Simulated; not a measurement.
# SiO2 (P3_121): Ru_Si, q = 0, part 2 of 2

Aim: the structure, spin and electronic states of Ru_Si in SiO2 (P3_121) with charge 0. The model is a cell of 72 host atoms with 1 Si taken out and 1 Ru put in.

Plane-wave PAW DFT, r2SCAN; relaxation and single points of a defect supercell.

So far: The structure; Geometry, r2SCAN.

## Step 2: Geometry, r2SCAN (continued)

Level of this step: plane-wave PAW DFT, r2SCAN; relaxation of all atoms of a defect supercell; PAW set soft_1.

The steps of the relaxation:

```
step  energy less that of the first step (eV)  largest force component (eV/Å)
   1                                   0.0000                         18.9227
   2                                  -9.1566                          5.0585
   3                                 -11.3774                          0.9351
   4                                 -11.9003                          0.4882
   5                                 -12.1169                          0.2598
   6                                 -12.1418                          0.1431
   7                                 -12.1437                          0.1129
   8                                 -12.1443                          0.0705
   9                                 -12.1464                          0.0118
  10                                 -12.1464                          0.0118
```

The atoms that moved most (Å, from the sites as typed, ahead of the random displacement, the mean shift of all atoms taken out):

```
atom      dx      dy      dz  length
  O9   0.400  -0.359   0.105   0.547
 O14  -0.510   0.166  -0.105   0.547
  O4   0.179   0.155  -0.441   0.500
 O16   0.043   0.231   0.440   0.499
 O40   0.298  -0.083  -0.187   0.361
 O34  -0.221   0.216   0.186   0.361
Si38   0.239  -0.158  -0.075   0.297
Si30  -0.257   0.128   0.075   0.296
```

The largest force component ends at 0.0118 eV/Å, within the tolerance of 0.02 eV/Å. The energy fell by 12.15 eV, counted from the randomly displaced start.

Neighbours of Ru10 at the end:

```
atom  distance (Å)
 O14         1.871
  O9         1.871
 O16         1.913
  O4         1.913
Si12         3.187
 Si2         3.187
Si30         3.269
Si38         3.269
```

## Step 3: Single point on the relaxed structure

The relaxed structure is kept and the sampling changed to a 2×2×2 shifted mesh. This run also reports how far each state near the gap is spread, and the spin density at the nuclei.

The sampling is now a 2×2×2 shifted mesh.

The input, q0_M4.point/input.yaml:

```yaml
crystal:
  checkpoint: "../q0_M4.relax.run"
  host: checkpoint
basis:
  ecutwfc: 500
  xc_grid: 2
hamiltonian:
  xc: r2scan
  pseudopotentials: { kind: paw, paw: { folder: soft_1 } }
kpoints:
  mp_grid: { grid: [2, 2, 2], shift: [0.5, 0.5, 0.5] }
magnetization:
  spin_polarized: true
  initial_magnetization: 4
  spin_locking: { lock_magnetization: hard }
scf:
  occupations: { method: fermi_dirac, width: 0.01 }
  max_iter: 80
output:
  forces: true
  eigenvalues: true
  charged_corrections:
    epsilon: [2.49, 2.49, 2.52]
    static_epsilon: [4.64, 4.64, 4.86]
    defect_position: [0.265514, 0.265514, 0.5]
  eigenstates: { localisation: true }
  populations: true
  efg: {}
  band_densities: [{ bands: [v1, v1] }, { bands: [c1, c1] }]
  write_density: true
  write_potential: true
  volumetric_format: npy
checkpoint:
  read: "../q0_M4.relax.run"
  write: "../q0_M4.point.run"
  compress: false
  write_wavefunctions: false
  write_every: 100000
```

Command:

```console
dft run input.yaml --threads 4 --pin off --max-ram 15073MiB --backend cpu --events-out ev --progress --plain --runs-dir out
```

Numbers of over 12 decimals in the logs are rounded to 6 here.

What it wrote:

```text
[...]
crystal.checkpoint: the structure is that of <dir>, a `relax` run, at its step 10: its result, under r2scan at a charge of 0 e; 72 atoms read, 1 with a starting moment; crystal.structure_sha256 for this input is
Ru: output.efg is read without spin–orbit coupling, which moves field gradients at and beside such atoms by some per cent and up to a factor of two; PAW files take it under magnetization.noncollinear and magnetization.spin_orbit
[...]
Crystal: 72 atoms, lattice volume = 908.797 Å³
Basis set: ecut = 500 eV, 23025 PW (Γ), exchange–correlation on 144×144×160 points (8 copies of the dense FFT grid, shifted against one another)
Bands: 272, of which v1, the nominal top of the filled ones, is band 198 counted from 1 (197 counted from 0)
Symmetry: 1 space group operations
[...]
k-points: 4 of 8 (time reversal used)
[...]
Stability of the state it starts from, as read at its close in the collinear treatment: not read, because the mixer in use, unlike msr1, does not test its closes by its own steps (another_mixer); its run was given moments
Starting moments: Σ|m| = 4 μB on 1 of 72 sites; this step starts from the density that it was given
[...]
SCF iter   5: F=-47964.967426 eV  HF=-47964.967426 eV  |F-HF|=1.49e-8  |Δ(HF+E_count)|=   5.17e-8  Δρ=1.48e-6 (↑1.47e-6 ↓1.48e-6)  dr2=6.67e-8  dr2_τ=7.12e-10  dr2_m=1.76e-10  M=4.000 μB ∫|m|=4.072 μB  ethr=2.53e-11  ⟨swp⟩=12.2  Hψ=14225  notcnv=0
SCF 1 converged in 5 iterations: F = -47964.967426 eV  dr2 = 6.67e-8
[...]
this state was not tested for a lower state beside it, because the mixer in use, unlike msr1, does not test its closes by its own steps (another_mixer; see scf.mixing.algorithm and scf.lower_state_search)
SCF converged after 5 iterations
Magnetization: 4.0000 μB (200.0000 up, 196.0000 down)
Absolute magnetization: 4.0722 μB (∫|ρ↑−ρ↓|, with the PAW one-centre terms)
[...]
Per-site moments (μB) at R_I (Å): [(9.945030528292136e-6, 0.666492), (0.00402188, 0.665881), (7.57765172745359e-5, 0.663854), [... 69 left out ...]
Free energy (F): -47964.967426 eV
[...]
Internal energy: -47964.967426 eV  (E = F + TS)
E sigma→0 (E₀):  -47964.967426 eV
Fermi energy:    4.783033 (↑ 5.185134, ↓ 3.835997) eV
[...]
--- Forces (eV/Å), atoms counted from 1 ---
  atom   1  Si    -0.00406933    -0.00807133     0.00124176
  atom   2  Si    -0.00086280    -0.00555675    -0.00769759
  [... 1 atom left out ...]
  atom   4  O      0.01733349    -0.00331598     0.00879212
  [... 4 atoms left out ...]
  atom   9  O      0.00645990     0.00173326    -0.00927868
  atom  10  Ru    -0.00632302    -0.01398112    -0.00381641
  [... 1 atom left out ...]
  atom  12  Si    -0.00357214    -0.00455002     0.00644888
  [... 1 atom left out ...]
  atom  14  O     -0.00400412     0.01006683     0.01023084
  [... 1 atom left out ...]
  atom  16  O     -0.01110470     0.01420149    -0.00820799
  [... 13 atoms left out ...]
  atom  30  Si     0.00844023    -0.00916426    -0.00215510
  [... 1 atom left out ...]
  atom  32  O     -0.00032073    -0.00103404    -0.00198052
  [... 5 atoms left out ...]
  atom  38  Si    -0.01200502     0.00304676     0.00213869
  [... 34 atoms left out ...]
  max |Σ_I F_I| component: 1.30e-3 eV/Å
--- PAW observables at the nuclei: V_zz in 10²¹ V/m², potentials from the cell's mean, atoms counted from 1 ---
  [... 2 lines on atoms farther from the defect left out ...]
  atom   2  Si V_zz =    -1.172587   η = 0.3184   by run symmetry: allowed
            electrostatic potential = -1354.528041 V   contact ρ = 12845.737190 e/Å³   contact ρ_s (e/Å³): all electrons +0.207817, valence +0.206304
  [... 2 lines on atoms farther from the defect left out ...]
  atom   4  O  V_zz =    +7.198512   η = 0.2577   by run symmetry: allowed
[...]
atom   9  O  V_zz =    +7.191136   η = 0.2952   by run symmetry: allowed
[...]
atom  10  Ru V_zz =   +11.136726   η = 0.6079   by run symmetry: allowed
[...]
atom  12  Si V_zz =    -1.172235   η = 0.3168   by run symmetry: allowed
[...]
atom  14  O  V_zz =    +7.193689   η = 0.2948   by run symmetry: allowed
[...]
atom  16  O  V_zz =    +7.195969   η = 0.2577   by run symmetry: allowed
[...]
atom  30  Si V_zz =    +1.446248   η = 0.5905   by run symmetry: allowed
[...]
atom  32  O  V_zz =    +9.153752   η = 0.1282   by run symmetry: allowed
[...]
atom  38  Si V_zz =    +1.449088   η = 0.5889   by run symmetry: allowed
[...]
--- Band table (eV; the first three rows and the last of 8) ---
[...]
[... further k-points left out ...]
--- Löwdin populations: 72 sites ---
  site symbol       q [e]    m [muB]
     0     Si      2.1992     0.0001
     1     Si      2.2286     0.0054
  [... 1 atom left out ...]
     3      O      6.7498     0.2718
  [... 4 atoms left out ...]
     8      O      6.7411     0.2377
     9     Ru     14.3108     2.8290
  [... 1 atom left out ...]
    11     Si      2.2286     0.0054
  [... 1 atom left out ...]
    13      O      6.7410     0.2378
  [... 1 atom left out ...]
    15      O      6.7497     0.2718
  [... 13 atoms left out ...]
    29     Si      2.2213     0.0067
  [... 1 atom left out ...]
    31      O      6.7888     0.0021
  [... 5 atoms left out ...]
    37     Si      2.2213     0.0067
  [... 34 atoms left out ...]
  spilling = 0.013168 (of n_electrons = 396.000000)
--- Band densities, each state counted as filled ---
  window                                       electrons  max residual (eV)  cut levels
  bands: [v1, v1]                    1.000000 + 1.000000             2.1e-4           0
  bands: [c1, c1]                    1.000000 + 1.000000             1.7e-4           0
```

The job ended after 4.3 min (4 threads of Arm Neoverse V1, shared host; peak memory 6.3 GiB; 16 min of CPU time).

In the SCF lines HF is the Harris–Foulkes energy and dr2 the Hartree energy of the density residual, in eV; the loop may stop once dr2 is under the threshold and the program's other checks hold. Hψ counts applications of the Hamiltonian.

Under r2SCAN at a 2×2×2 shifted mesh the largest force component on this structure is 0.02 eV/Å.

States next to the filling edge at the first k-point, on the run's own zero (eigenstates.tsv). The participation number counts the atoms that a state is spread over, of 72; bands count from 0.

```
spin  band  energy (eV)  occupation  participation  largest share on  share
down   190        2.076        1.00           39.8               O16   0.06
down   191        2.130        1.00           37.4                O9   0.06
down   192        2.146        1.00           36.9               O62   0.05
down   193        2.172        1.00           33.7                O4   0.06
down   194        2.203        1.00           32.0               O54   0.07
down   195        2.221        1.00           34.6               O23   0.06
down   196        5.432        0.00            2.0              Ru10   0.69
down   197        5.665        0.00            2.2              Ru10   0.65
down   198        6.247        0.00            2.2              Ru10   0.65
down   199        6.488        0.00            2.3              Ru10   0.64
down   200        7.557        0.00            2.8              Ru10   0.57
  up   194        2.155        1.00           38.8               O25   0.05
  up   195        2.188        1.00           36.4               O49   0.05
  up   196        2.949        1.00            4.1              Ru10   0.44
  up   197        3.210        1.00            4.5              Ru10   0.41
  up   198        3.786        1.00            3.4              Ru10   0.48
  up   199        4.132        1.00            3.3              Ru10   0.49
  up   200        6.239        0.00            3.2              Ru10   0.53
  up   201        9.599        0.00           63.0              Ru10   0.03
  up   202       10.244        0.00           43.3              Ru10   0.06
  up   203       10.417        0.00           56.5               O50   0.03
  up   204       10.514        0.00           62.1               O18   0.03
```

Under r2SCAN at the first k-point of a 2×2×2 shifted mesh, the highest filled state is spin up, spread over 3 of 72 atoms, and the lowest empty one, 1.30 eV above it, is spin down, spread over 2 of 72 atoms.

Löwdin populations of the atoms near the centre, and their excess over far atoms of the same element, which can also hold differences between inequivalent host sites (the log counts sites from 0):

```
atom  distance from the centre (Å)  electrons  excess
Ru10                          0.18     14.311       -
 O16                          1.84      6.750  -0.041
  O4                          1.84      6.750  -0.041
  O9                          1.94      6.741  -0.050
 O14                          1.94      6.741  -0.050
Si12                          3.10      2.229   0.028
 Si2                          3.10      2.229   0.028
Si30                          3.32      2.221   0.021
```

The largest moments in the atoms' spheres: Ru10 2.00, O4 0.20, O16 0.20, O14 0.17, O9 0.17, O6 0.01 μB.

Isotropic hyperfine couplings from the contact spin densities (Fermi contact term with core polarisation, no dipolar part), the largest:

```
atom  isotope  distance from the centre (Å)  contact spin density (e/Å³)  A (MHz)
Ru10    101Ru                          0.18                        -6.29     53.7
 O16      17O                          1.84                        0.934    -21.0
  O4      17O                          1.84                        0.934    -21.0
 O14      17O                          1.94                        0.916    -20.6
  O9      17O                          1.94                        0.916    -20.6
Si30     29Si                          3.32                        0.313    -10.3
Si38     29Si                          3.32                        0.313    -10.3
Si12     29Si                          3.10                        0.208     -6.9
 Si2     29Si                          3.10                        0.208     -6.8
 O15      17O                          3.77                       0.0382     -0.9
```

Spin density in the ac plane at fractional y = 0.266, through the centre, with atoms of Si and O and Ru within 0.45 Å of it.

Ten even steps from '_' (0.0 e/Å³) to '@' (1.3 e/Å³), each cell a mean:
```
________________________________________________________
________________________________________________________
________________________________________________________
________________________________________________________
________________________________________________________
________________________________________________________
________________________________________________________
________________________________________________________
________________________________________________________
________________________________________________________
__________..==**==::..__________________________________
__________::**@@@@**..__________________________________
__________::**%%%%--____..::____________________________
______________::==..____....____________________________
________________________________________________________
__________..____________________________________________
________________________________________________________
________________________________________________________
________________________________________________________
________________________________________________________
________________________________________________________
________________________________________________________
________________________________________________________
________________________________________________________
```
Columns run along a (9.8 Å), rows up along c (10.8 Å). Atoms in or near the plane, at fractional coordinates: Si at (0.27, 0.00), Si at (0.01, 0.32), O at (0.16, 0.35), O at (0.45, 0.45), Ru at (0.28, 0.50), Si at (0.00, 0.84), O at (0.14, 0.89), O at (0.43, 0.94), Si at (0.77, 0.01), Si at (0.52, 0.33), O at (0.94, 0.44), Si at (0.78, 0.49), Si at (0.50, 0.83), O at (0.93, 0.95).

Electrostatic potential energy in the ac plane at fractional y = 0.266, through the centre, with atoms of Si and O and Ru within 0.45 Å of it. With pseudopotentials it is smooth inside the atoms' cores, unlike the true potential.

Ten even steps from '0' (-33 eV) to '9' (10 eV), each cell a mean:
```
8999851212312699998511122003
6786334346300377874454573003
1144116888743312452268898642
3126569999985121166799999740
1037999999986110278999999851
4578999999998644689999999986
8899999999999877899999999998
9999999999999999999999999999
9999999889999999999999999999
9999987667899999999988788999
9999861002689999999752137899
9999830000476689998612304778
8999840000430048998612303102
6889874224730037888753244000
3367324788985443576357888533
1124103899997400157579999851
2116547999997400158999999850
2258999999998754578999999874
7789999999999887899999999998
9999999999999999999999999999
9999999999999999999999999999
9999987778999999999876678999
9999863114799999998621147999
9999841431688999998315315568
```
Columns run along a (9.8 Å; values clipped at the 3rd and 97th percentile), rows up along c (10.8 Å). Atoms in or near the plane, at fractional coordinates: Si at (0.27, 0.00), Si at (0.01, 0.32), O at (0.16, 0.35), O at (0.45, 0.45), Ru at (0.28, 0.50), Si at (0.00, 0.84), O at (0.14, 0.89), O at (0.43, 0.94), Si at (0.77, 0.01), Si at (0.52, 0.33), O at (0.94, 0.44), Si at (0.78, 0.49), Si at (0.50, 0.83), O at (0.93, 0.95).

Valence density in the ac plane at fractional y = 0.266, through the centre, with atoms of Si and O and Ru within 0.45 Å of it. It is the smooth field of the valence electrons, not physical close to the nuclei.

Values in units of 1e0 e/Å³, 13 rows by 16 columns, each cell a mean:
```
0.4 0.3 1.1 1.0 0.3 0.9 3.5 2.4 0.3 0.3 0.9 0.9 0.3 1.0 4.6 3.3
0.3 0.8 2.5 1.6 0.3 0.3 1.3 1.2 0.3 0.6 1.9 1.4 0.3 0.2 0.9 0.9
0.4 0.3 0.3 0.2 0.0 0.0 0.1 0.3 0.4 0.4 0.3 0.2 0.0 0.0 0.1 0.3
0.4 0.2 0.0 0.1 0.1 0.1 0.1 0.3 0.8 0.5 0.1 0.0 0.0 0.0 0.1 0.2
0.1 0.0 0.0 0.2 0.5 0.3 0.1 0.1 0.2 0.1 0.1 0.1 0.1 0.1 0.0 0.0
0.0 0.0 0.1 1.1 2.9 1.3 0.2 0.1 0.1 0.0 0.1 0.2 0.3 0.2 0.1 0.1
0.3 0.1 0.2 3.3 8.7 3.9 1.6 3.5 0.9 0.1 0.1 0.3 0.2 0.5 1.9 2.2
0.7 0.3 0.9 1.5 1.5 0.7 1.5 3.9 1.2 0.3 0.7 1.2 0.5 0.5 2.9 3.8
0.2 0.6 2.6 2.7 0.4 0.1 0.1 0.4 0.3 0.3 0.8 1.0 0.3 0.1 0.3 0.5
0.5 0.3 0.3 0.3 0.1 0.0 0.0 0.3 0.8 0.5 0.2 0.1 0.0 0.0 0.1 0.3
0.3 0.1 0.0 0.0 0.1 0.0 0.0 0.1 0.4 0.2 0.1 0.0 0.1 0.0 0.1 0.2
0.0 0.0 0.1 0.2 0.3 0.2 0.1 0.0 0.0 0.0 0.1 0.2 0.3 0.1 0.1 0.0
0.1 0.0 0.1 0.2 0.2 0.3 0.4 0.2 0.1 0.0 0.1 0.2 0.2 0.4 0.8 0.6
```
Columns run along a (9.8 Å), rows up along c (10.8 Å). Atoms in or near the plane, at fractional coordinates: Si at (0.27, 0.00), Si at (0.01, 0.32), O at (0.16, 0.35), O at (0.45, 0.45), Ru at (0.28, 0.50), Si at (0.00, 0.84), O at (0.14, 0.89), O at (0.43, 0.94), Si at (0.77, 0.01), Si at (0.52, 0.33), O at (0.94, 0.44), Si at (0.78, 0.49), Si at (0.50, 0.83), O at (0.93, 0.95).

## Step 4: Summary of results

```
charge                                                                 : 0
total moment                                                           : 4.00 μB, locked in the input
energy over the lowest state of this charge, uncorrected               : 0.12 eV
energy gained in the first finished relaxation of this state as set up : 12.15 eV, from the randomly displaced start
largest displacement from the ideal sites                              : 0.55 Å
neighbours of Ru10                                                     : O 1.87, O 1.87, O 1.91, O 1.91, Si 3.19, Si 3.19 Å
move of Ru10 off its site                                              : 0.18 Å
highest filled state at the first k-point                              : spin up, spread over 3 of 72 atoms
lowest empty state at the first k-point                                : 1.30 eV above it, spin down, spread over 2 of 72 atoms
largest moment in an atom's sphere                                     : 2.00 μB on Ru10
largest contact hyperfine coupling                                     : 54 MHz (101Ru, Ru10)
```

What this shows: At charge 0 the cell relaxes by 12.15 eV from its start (a figure that depends in part on that start) in its first finished relaxation; after the last one (r2SCAN) atoms stand up to 0.55 Å from the ideal sites; at the first k-point the highest filled state is spread over 3 of 72 atoms and the lowest empty one lies 1.30 eV above it. Another run of this charge, with another spin or start, lies 0.12 eV lower under r2SCAN at a 2×2×2 shifted mesh, a margin that sampling or further relaxation can turn. The energy fell by 12.146 eV from the randomly displaced start; against the sites as typed, O9 ends farthest off, by 0.55 Å, once the mean shift is taken out. What this leaves open: r2SCAN makes the gap too small and tends to spread out bound carriers; spin–orbit coupling, which can matter with heavy atoms, is left out.

[Logs are printed without paths, hosts, clocks, repeated set-up lines and the standing remarks that a program may print on its own settings, such as how far it seeks lower states.]

[Hosts, paths, dates, database ids (printed as entryN), source tags and the programs' standing remarks are cut or masked in the printed files.]

[A defect's name tells the site on which it was built; relaxed atoms can leave that site.]

[For some hosts the program warned that the k-mesh of the response run may be too coarse for force constants and the static dielectric constant; such warnings are not shown here.]
